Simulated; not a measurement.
System: FeO (Wuestite), space group Fm-3m.

```xyz
4
Lattice="0.0000 2.1554 2.1554 4.3108 0.0000 4.3108 4.3108 2.1554 2.1554" Properties=species:S:1:pos:R:3 pbc="T T T"
Fe    0.0000    0.0000    0.0000
Fe    2.1554    0.0000    2.1554
O     2.1554    2.1554    2.1554
O     4.3108    2.1554    4.3108
```

Level of theory: PBE with U = 4.5 eV on Fe d; plane-wave spin-polarised DFT, collinear, PAW, self-consistent single point; PAW set soft_1. Settings: cutoff 420 eV, 10×5×10 k-mesh, Fermi-Dirac occupations, smearing width 0.05 eV, search for lower states off, initial order antiferro q=(0,1/2,1/2) +-, supercell matrix ([1, 0, 0], [0, 2, 0], [0, 1, 1]), start orbitals matrices of the lowest run, PAW set soft 1, starting moments 4 -4 0 0 μB. Functional: PBE with U = 4.5 eV on Fe d. The cell is a database entry; whether it is the phase that this substance takes at low temperature was not checked, so the results belong to this structure alone. The program's own search for lower states was off in the run that this rests on.

The database entry behind the starting cell differs from later determinations by our own check (inexact against later determinations), so it need not match the best structure at ambient conditions.

Q: What does the calculation give for the site moment?

Opposed moments of equal size cancel, so the cell has no net moment. Symmetry leaves 2 kinds of site among the 4 atoms, and equivalent atoms carry values of equal size. Of the site moment by atom, the largest in size is 3.47 μB, on Fe1.

Site moment by atom:

| atom | site moment (μB) |
| --- | --- |
| Fe1 | 3.47 |
| Fe2 | -3.47 |
| O3 | -0.05 |
| O4 | 0.05 |

Cost of the run (SCF, PBE+U, spin-polarised, FeO, 4 atoms, k-mesh 10×5×10, cutoff 420 eV): 9.3 s of wall time on 4 threads of Intel Xeon Platinum 8488C (Sapphire Rapids), shared host.

[Logs and program files are shortened in this print: banners, set-up blocks, solver, clock and traceback lines can be left out without a mark of their own.]

[Logs are printed without paths, hosts, clocks, repeated set-up lines and the standing remarks that a program may print on its own settings, such as how far it seeks lower states.]

[Hosts, paths, dates, database ids (printed as entryN), source tags and the programs' standing remarks are cut or masked in the printed files.]

[Where a cell is said to come from a database of computed structures, the database is the Materials Project.]
